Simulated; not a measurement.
## The vacancy V_P in BP (F-43m) at charge +1

One charge state (+1) of a vacancy in BP (F-43m), run in a cell of 54 host atoms with 1 P taken out.

Program: an electronic-structure code. Level of theory: plane-wave PAW DFT, r2SCAN and PBEsol; relaxation and single points of a defect supercell at fixed charge in a uniform background. Results are calculated unless marked as measured.

### Step 1. The structure

The cell holds 53 atoms: 27 B and 26 P. Its edges and angles: a = 9.623 Å, b = 9.623 Å, c = 9.623 Å, α = 60.0°, β = 60.0°, γ = 60.0°. It derives from BP (space group F-43m). Nearest the centre at fractional (0.250, 0.583, 0.583): B34 at 1.96 Å, B16 at 1.96 Å, B28 at 1.96 Å, B32 at 1.96 Å, P15 at 3.21 Å, P21 at 3.21 Å, P6 at 3.21 Å, P13 at 3.21 Å. The cell carries charge +1.

Structure file:

```xyz
53
Lattice="0.0000 6.8048 6.8048 6.8048 0.0000 6.8048 6.8048 6.8048 0.0000" Properties=species:S:1:pos:R:3 pbc="T T T"
B     0.0000    0.0000    0.0000
P     3.4024    3.4024    3.4024
B     2.2683    2.2683    0.0000
P     5.6707    5.6707    3.4024
B     4.5365    4.5365    0.0000
P     7.9389    7.9389    3.4024
B     2.2683    0.0000    2.2683
P     5.6707    3.4024    5.6707
B     4.5365    2.2683    2.2683
B     6.8048    4.5365    2.2683
P    10.2072    7.9389    5.6707
B     4.5365    0.0000    4.5365
P     7.9389    3.4024    7.9389
B     6.8048    2.2683    4.5365
P    10.2072    5.6707    7.9389
B     9.0731    4.5365    4.5365
P    12.4755    7.9389    7.9389
B     0.0000    2.2683    2.2683
P     3.4024    5.6707    5.6707
B     2.2683    4.5365    2.2683
P     5.6707    7.9389    5.6707
B     4.5365    6.8048    2.2683
P     7.9389   10.2072    5.6707
B     2.2683    2.2683    4.5365
P     5.6707    5.6707    7.9389
B     4.5365    4.5365    4.5365
P     7.9389    7.9389    7.9389
B     6.8048    6.8048    4.5365
P    10.2072   10.2072    7.9389
B     4.5365    2.2683    6.8048
P     7.9389    5.6707   10.2072
B     6.8048    4.5365    6.8048
P    10.2072    7.9389   10.2072
B     9.0731    6.8048    6.8048
P    12.4755   10.2072   10.2072
B     0.0000    4.5365    4.5365
P     3.4024    7.9389    7.9389
B     2.2683    6.8048    4.5365
P     5.6707   10.2072    7.9389
B     4.5365    9.0731    4.5365
P     7.9389   12.4755    7.9389
B     2.2683    4.5365    6.8048
P     5.6707    7.9389   10.2072
B     4.5365    6.8048    6.8048
P     7.9389   10.2072   10.2072
B     6.8048    9.0731    6.8048
P    10.2072   12.4755   10.2072
B     4.5365    4.5365    9.0731
P     7.9389    7.9389   12.4755
B     6.8048    6.8048    9.0731
P    10.2072   10.2072   12.4755
B     9.0731    9.0731    9.0731
P    12.4755   12.4755   12.4755
```

Known beforehand: the electronic dielectric constant, 9.31, and the static one, 9.42, computed on the host (DFPT, PBEsol, on the r2SCAN cell), and a cell off the functional's own equilibrium shifts the ionic part.

The cell's shortest repeat is 9.6 Å.

### Step 2. Geometry, r2SCAN

Random displacements of about 0.05 Å break the site symmetry at the start, so that the relaxation can reach a distorted minimum if there is one. Forces are taken on a 2×2×2 shifted mesh. The cell holds 1 electron fewer than the neutral one, with a uniform background that keeps it neutral on the whole.

qp1.relax/input.yaml

```yaml
crystal:
  lattice:
    - [0.0, 2.26826757, 2.26826757]
    - [2.26826757, 0.0, 2.26826757]
    - [2.26826757, 2.26826757, 0.0]
  atoms:
    - { symbol: B, position: [0.0, 0.0, 0.0] }
    - { symbol: P, position: [0.75, 0.75, 0.75] }
  supercell: [3, 3, 3]
  defects: [{ vacancy: 9 }]
total_charge: 1
basis:
  ecutwfc: 500
  xc_grid: 2
hamiltonian:
  xc: r2scan
kpoints:
  mp_grid: { grid: [2, 2, 2], shift: [0.5, 0.5, 0.5] }
scf:
  occupations: { method: fixed }
  max_iter: 60
output:
  forces: true
  charged_corrections: { epsilon: 9.31, static_epsilon: 9.42 }
relax:
  f_tol: 0.02
  max_steps: 80
  random_displacement: { amplitude: 0.05, seed: 3615 }
checkpoint:
  write: "../qp1.relax.run"
  compress: false
  write_wavefunctions: true
  write_every: 100000
```

On the command line:

```console
$ dft run input.yaml --threads 4 --pin off --max-ram 7536MiB --backend cpu --events-out ev --progress --plain --runs-dir out
```

Numbers of over 12 decimals in the logs are rounded to 6 here.

Log:

```text
[... repeated set-up lines and file paths are left out, and long positions are rounded to six places ...]
Engine: dft, aarch64-unknown-linux-gnu
Pseudopotentials: kind: paw
Pseudopotential: B, paw, valence charge 3, recommended cutoff 500 eV (meta_gga), B.paw
Pseudopotential: P, paw, valence charge 5, recommended cutoff 500 eV (meta_gga), P.paw
Functional definition: r2SCAN
  parameter k0 = 0.174
  parameter k1 = 0.065
  parameter a1 = 4.9479
  exchange = r2scan_x(k0 = k0, k1 = k1, a1 = a1)
  correlation = r2scan_c
Crystal: 53 atoms, lattice volume = 630.197 Å³
Basis set: ecut = 500 eV, 16049 PW (Γ), exchange–correlation on 144×144×144 points (8 copies of the dense FFT grid, shifted against one another)
Bands: 158, of which v1, the nominal top of the filled ones, is band 105 counted from 1 (104 counted from 0)
Symmetry: 1 space group operations
k-points: 4 of 8 (time reversal used)
Non-local potential: B, projectors of the file, l = 0: 2, l = 1: 2, l = 2: 1
Non-local potential: P, projectors of the file, l = 0: 2, l = 1: 2, l = 2: 2
PAW form: soft (Blöchl's): semilocal exchange-correlation on the pseudo side does not see the compensation charge
PAW frozen core: B, regenerated for the run's functional (the file was generated under x = pbe(κ = 0.804, μ = 0.219515), c = pbe(β = 0.066725))
PAW frozen core: P, regenerated for the run's functional (the file was generated under x = pbe(κ = 0.804, μ = 0.219515), c = pbe(β = 0.066725))
PAW one-centre angular grid: B, 302 points (default); XC on 160 Gauss nodes
PAW one-centre angular grid: P, 302 points (default); XC on 160 Gauss nodes
Initial density: superposition of atomic densities (neutral atoms scaled as one to the charged cell's electrons: chi_scale 0, normalization atom), corrected by the library's trained network
Initial wavefunctions: pseudopotential atomic-orbital guess
Functional: x = r2scan, c = r2scan; τ floored in thin density (d = 2e-4 eV/Å³)
SCF iter   1: F=—  HF=-23992.623490 eV  |F-HF|=—  |Δ(HF+E_count)|=         —  Δρ=7.82e-3  dr2=1.31e0  dr2_τ=3.29e0  ethr=1.77e-3  ⟨swp⟩=5.0  Hψ=2231  notcnv=0  defer=200
preconditioner: auto → Resta (q_TF=auto, 2.272 Å⁻¹)  ε∞=4.6  [insulator: Δε(μ)=1.190 eV  Ē_g=11.309 eV  n_scr=136 (ndim 8)  ℏωp=21.4 eV  f_vac=0.000  ε∞_Penn≈4.6]
SCF iter   2: F=—  HF=-23993.294468 eV  |F-HF|=—  |Δ(HF+E_count)|=   6.71e-1  Δρ=4.63e-3  dr2=2.06e-1  dr2_τ=3.89e-3  ethr=6.26e-4  ⟨swp⟩=4.0  Hψ=1000  notcnv=0  defer=204
SCF iter   3: F=—  HF=-23993.263090 eV  |F-HF|=—  |Δ(HF+E_count)|=   3.14e-2  Δρ=1.32e-3  dr2=1.17e-2  dr2_τ=4.53e-4  ethr=9.80e-5  ⟨swp⟩=3.2  Hψ=725  notcnv=0  defer=204
SCF iter   4: F=—  HF=-23993.262946 eV  |F-HF|=—  |Δ(HF+E_count)|=   1.44e-4  Δρ=2.47e-4  dr2=4.72e-4  dr2_τ=3.92e-5  ethr=5.58e-6  ⟨swp⟩=3.0  Hψ=773  notcnv=0  defer=204
SCF iter   5: F=—  HF=-23993.262866 eV  |F-HF|=—  |Δ(HF+E_count)|=   7.96e-5  Δρ=7.24e-5  dr2=3.87e-5  dr2_τ=1.79e-6  ethr=2.25e-7  ⟨swp⟩=2.0  Hψ=1015  notcnv=0  defer=204
SCF iter   6: F=-23993.262886 eV  HF=-23993.262887 eV  |F-HF|=1.10e-6  |Δ(HF+E_count)|=   2.07e-5  Δρ=1.92e-5  dr2=3.73e-6  dr2_τ=1.69e-7  ethr=4.76e-9  ⟨swp⟩=5.0  Hψ=1954  notcnv=0
SCF 1 converged in 6 iterations: F = -23993.262886 eV  dr2 = 3.73e-6
  greatest PAW one-centre occupation: 0.775 electrons in one spin orbital (limit 2), on the P atom at site 48 (counted from 0), in its partial waves of l = 0
relax step   1: F+E_penalty+E_count = -23993.26288574 eV  Δ(F+E_penalty+E_count) = +0.000e0 eV  max|allowed force component| = 2.193e0 eV/Å  Δτ_max = 0.0000 Å  (6 SCF iters, dr2 threshold 1.00e-5 eV, accepted)
[... the SCF cycles and remarks between the steps are left out from here to the last step ...]
relax step   2: F+E_penalty+E_count = -23994.79117327 eV  Δ(F+E_penalty+E_count) = -1.528e0 eV  max|allowed force component| = 1.129e0 eV/Å  Δτ_max = 0.1468 Å  (5 SCF iters, dr2 threshold 1.00e-4 eV, accepted)
relax step   3: F+E_penalty+E_count = -23995.25120035 eV  Δ(F+E_penalty+E_count) = -4.600e-1 eV  max|allowed force component| = 7.516e-2 eV/Å  Δτ_max = 0.0585 Å  (5 SCF iters, dr2 threshold 7.97e-5 eV, accepted)
relax step   4: F+E_penalty+E_count = -23995.25534962 eV  Δ(F+E_penalty+E_count) = -4.149e-3 eV  max|allowed force component| = 2.245e-2 eV/Å  Δτ_max = 0.0256 Å  (6 SCF iters, accepted)
SCF iter   1: F=—  HF=-23995.255636 eV  |F-HF|=—  |Δ(HF+E_count)|=         —  Δρ=1.24e-4  dr2=1.13e-4  dr2_τ=3.96e-5  ethr=6.11e-7  ⟨swp⟩=5.0  Hψ=1267  notcnv=0  defer=203
SCF iter   2: F=—  HF=-23995.255653 eV  |F-HF|=—  |Δ(HF+E_count)|=   1.76e-5  Δρ=6.60e-5  dr2=2.32e-5  dr2_τ=3.06e-7  ethr=5.39e-8  ⟨swp⟩=3.0  Hψ=969  notcnv=0  defer=203
SCF iter   3: F=—  HF=-23995.255434 eV  |F-HF|=—  |Δ(HF+E_count)|=   2.19e-4  Δρ=1.49e-5  dr2=1.57e-6  dr2_τ=8.27e-8  ethr=1.11e-8  ⟨swp⟩=2.0  Hψ=734  notcnv=0  defer=203
SCF iter   4: F=—  HF=-23995.255434 eV  |F-HF|=—  |Δ(HF+E_count)|=   2.73e-8  Δρ=3.39e-6  dr2=1.06e-7  dr2_τ=3.87e-9  ethr=7.49e-10  ⟨swp⟩=2.8  Hψ=765  notcnv=0  defer=203
SCF iter   5: F=-23995.255434 eV  HF=-23995.255434 eV  |F-HF|=4.07e-10  |Δ(HF+E_count)|=   1.76e-8  Δρ=9.39e-7  dr2=9.19e-9  dr2_τ=3.51e-10  ethr=4.76e-11  ⟨swp⟩=4.8  Hψ=1746  notcnv=0
SCF 5 converged in 5 iterations: F = -23995.255434 eV  dr2 = 9.19e-9
relax step   5: F+E_penalty+E_count = -23995.25543432 eV  Δ(F+E_penalty+E_count) = -8.470e-5 eV  max|allowed force component| = 8.759e-3 eV/Å  Δτ_max = 0.0028 Å  (5 SCF iters, accepted)
NSCF: frozen V_eff on 4 k-points
the band table was solved once a step of the walk had ended and its energy, with any forces and stress, was formed, with the checks that follow a solve (3790 applications of the Hamiltonian). They found nothing against the state; [...]
iter 1 solved again at ethr=4.41e-12 eV; its pass at ethr=3.10e-3 eV (dr2=9.26e-9 eV) is discarded
SCF iter   1: F=—  HF=-23995.255434 eV  |F-HF|=—  |Δ(HF+E_count)|=         —  Δρ=9.40e-7  dr2=9.20e-9  dr2_τ=3.52e-10  ethr=4.41e-12  ⟨swp⟩=1.0  Hψ=1760  notcnv=0
SCF iter   2: F=-23995.255434 eV  HF=-23995.255434 eV  |F-HF|=9.90e-10  |Δ(HF+E_count)|=   1.20e-9  Δρ=5.83e-7  dr2=2.89e-9  dr2_τ=4.22e-11  ethr=4.38e-12  ⟨swp⟩=3.0  Hψ=1177  notcnv=0
SCF 6 converged in 2 iterations: F = -23995.255434 eV  dr2 = 2.89e-9
NSCF: frozen V_eff on 4 k-points
the band table was solved once a step of the walk had ended and its energy, with any forces and stress, was formed, with the checks that follow a solve (2363 applications of the Hamiltonian). They found nothing against the state; [...]
SCF converged after 2 iterations
Free energy (F): -23995.255434 eV
Harris-Foulkes:  -23995.255434 eV  (|F-HF|=9.90e-10)
Internal energy: -23995.255434 eV  (E = F + TS)
E sigma→0 (E₀):  -23995.255434 eV
Fermi energy:    8.420264 eV
--- Per-component energies (eV) ---
  E_band       = 428.431644
  E_kinetic    = 3175.658964
  E_local      = -2031.912996  (includes V_loc(G=0)·N_el)
  E_nonlocal   = 1159.967405
  E_hartree    = 551.457761
  E_xc         = -2383.352714
  E_vxc        = -2829.317423  (∫ρ·V_xc dr)
  E_paw        = -17130.923818  (= ΣΔE_a)
  E_vpaw       = -278.257329  (= ΣTr[D̂ρ^β])
  E_aug_tail   = -0.000026  (compensation charges beyond the density's cutoff)
  E_vtau       = 129.378007  (kinetic-family band-sum trace: ∫τ·v_τ [+ j·A + Jᵃ·Aᵃ] dr)
  E_ewald      = -7333.290178
  E_core_change = -2.859832  (= ΣΔE_core)
  E_smearing   = -0.000000  (= −TS)
  E_closure    = -0.000000  (closes the sum)
  E_deformation_potential = 15.871340  (in the stress; not in F)
  Σ components = -23995.255434   (vs F -23995.255434, Δ=0.00e0)
--- Forces (eV/Å), atoms counted from 1 ---
  atom   1  B      0.00372154    -0.00252457    -0.00397565
  atom   2  P      0.00181060    -0.00022583    -0.00117942
  [... 3 atoms left out ...]
  atom   6  P      0.00356908    -0.00051707     0.00004705
  [... 4 atoms left out ...]
  atom  11  P      0.00181402     0.00168947    -0.00465950
  [... 1 atom left out ...]
  atom  13  P      0.00357517     0.00086727    -0.00126886
  [... 1 atom left out ...]
  atom  15  P      0.00033362    -0.00612185     0.00084421
  atom  16  B      0.00447542    -0.00161963    -0.00272507
  [... 10 atoms left out ...]
  atom  27  P     -0.00404731     0.00098770     0.00175868
  atom  28  B     -0.00055000     0.00151010    -0.00232875
  [... 3 atoms left out ...]
  atom  32  B     -0.00048859    -0.00385172     0.00271479
  [... 1 atom left out ...]
  atom  34  B      0.00036500     0.00098598    -0.00012652
  [... 16 atoms left out ...]
  atom  51  P     -0.00288040     0.00116880     0.00516837
  [... 2 atoms left out ...]
  max |Σ_I F_I| component: 2.34e-3 eV/Å
--- Charged-cell corrections in eV (Makov–Payne, q = +1.000 e, ε = 9.420) ---
  F (periodic)     = -23995.255434  (uncorrected; the corrections below are reported, never added to it)
  E_corr1          = +0.257485  (monopole, q²α_M/2εL)
  F Makov-Payne    = -23994.997949  (F + E_corr1; no measured alignment; for a localised charge, not one spread in a band: unchecked)
  no potential alignment in this run, which stands beside a crystal: run the host's input off dft write-host-input, and read the two finished runs by dft place-levels (neither reads a slab, a wire or a sheet, whose cell leaves a vacuum)
--- Band table (eV) ---
  k-point 0: bands = ["-7.1889", "-6.1802", "-5.5696", "-5.5695", [... 150 left out ...] "14.9273", "15.1653", "15.5294", "15.5295"]
  k-point 1: bands = ["-6.8538", "-6.5083", "-6.1614", "-5.8852", [... 150 left out ...] "15.1899", "15.2417", "15.3518", "15.3540"]
  [... further k-points left out ...]
--- Relaxed structure (5 steps of the walk, 5 accepted, 0 SCFs on fresh bases) ---
  F+E_penalty+E_count = -23995.25543432 eV   max|allowed force component| = 8.759e-3 eV/Å
  atoms:
    - { symbol: B, position: [0.000577, -0.000430, -0.000169] }
    - { symbol: P, position: [0.250515, 0.249524, 0.249790] }
    [... 3 atoms left out ...]
    - { symbol: P, position: [0.249372, 0.251923, 0.916739] }
    [... 4 atoms left out ...]
    - { symbol: P, position: [0.249436, 0.581481, 0.916250] }
    [... 1 atom left out ...]
    - { symbol: P, position: [0.249378, 0.916467, 0.252189] }
    [... 1 atom left out ...]
    - { symbol: P, position: [0.249435, 0.916002, 0.581761] }
    - { symbol: B, position: [-0.023429, 0.674239, 0.674482] }
    [... 10 atoms left out ...]
    - { symbol: P, position: [0.583938, 0.581477, 0.581750] }
    - { symbol: B, position: [0.342199, 0.308590, 0.674517] }
    [... 3 atoms left out ...]
    - { symbol: B, position: [0.342204, 0.674232, 0.308871] }
    [... 1 atom left out ...]
    - { symbol: B, position: [0.341376, 0.673439, 0.673689] }
    [... 16 atoms left out ...]
    - { symbol: P, position: [0.919850, 0.916476, 0.581701] }
    [... 2 atoms left out ...]
```

Elapsed: 1.7 min, on 4 threads of Arm Neoverse V2, shared host; peak memory 3 GiB; 6.6 min of CPU time.

The steps of the relaxation:

| step | energy less that of the first step (eV) | largest force component (eV/Å) |
| --- | --- | --- |
| 1 | 0.0000 | 2.1927 |
| 2 | -1.5283 | 1.1293 |
| 3 | -1.9883 | 0.0752 |
| 4 | -1.9925 | 0.0225 |
| 5 | -1.9925 | 0.0088 |

The atoms that moved most (Å, from the sites as typed, ahead of the random displacement, the mean shift of all atoms taken out):

| atom | dx | dy | dz | length |
| --- | --- | --- | --- | --- |
| B28 | -0.109 | 0.111 | -0.109 | 0.190 |
| B32 | -0.109 | -0.109 | 0.110 | 0.190 |
| B16 | 0.110 | -0.109 | -0.109 | 0.190 |
| B34 | 0.099 | 0.099 | 0.099 | 0.172 |
| P4 | 0.009 | -0.020 | 0.009 | 0.024 |
| P45 | -0.020 | 0.009 | 0.009 | 0.024 |
| P8 | 0.009 | 0.009 | -0.020 | 0.024 |
| P27 | -0.018 | -0.010 | -0.010 | 0.023 |

The largest force component ends at 0.0088 eV/Å, within the tolerance of 0.02 eV/Å. The energy fell by 1.99 eV, counted from the randomly displaced start.

Neighbours of the ideal centre at the end:

| atom | distance (Å) |
| --- | --- |
| B34 | 2.136 |
| B16 | 2.148 |
| B32 | 2.157 |
| B28 | 2.159 |
| P15 | 3.191 |
| P51 | 3.192 |
| P45 | 3.192 |
| P11 | 3.192 |
| P47 | 3.193 |
| P13 | 3.196 |
| P8 | 3.197 |
| P27 | 3.197 |
| P4 | 3.198 |
| P6 | 3.199 |
| P25 | 3.203 |
| P21 | 3.204 |

(Part 1 of 2 ends here.)

[Logs are printed without paths, hosts, clocks, repeated set-up lines and the standing remarks that a program may print on its own settings, such as how far it seeks lower states.]

[Hosts, paths, dates, database ids (printed as entryN), source tags and the programs' standing remarks are cut or masked in the printed files.]

[A defect's name tells the site on which it was built; relaxed atoms can leave that site.]

[For some hosts the program warned that the k-mesh of the response run may be too coarse for force constants and the static dielectric constant; such warnings are not shown here.]
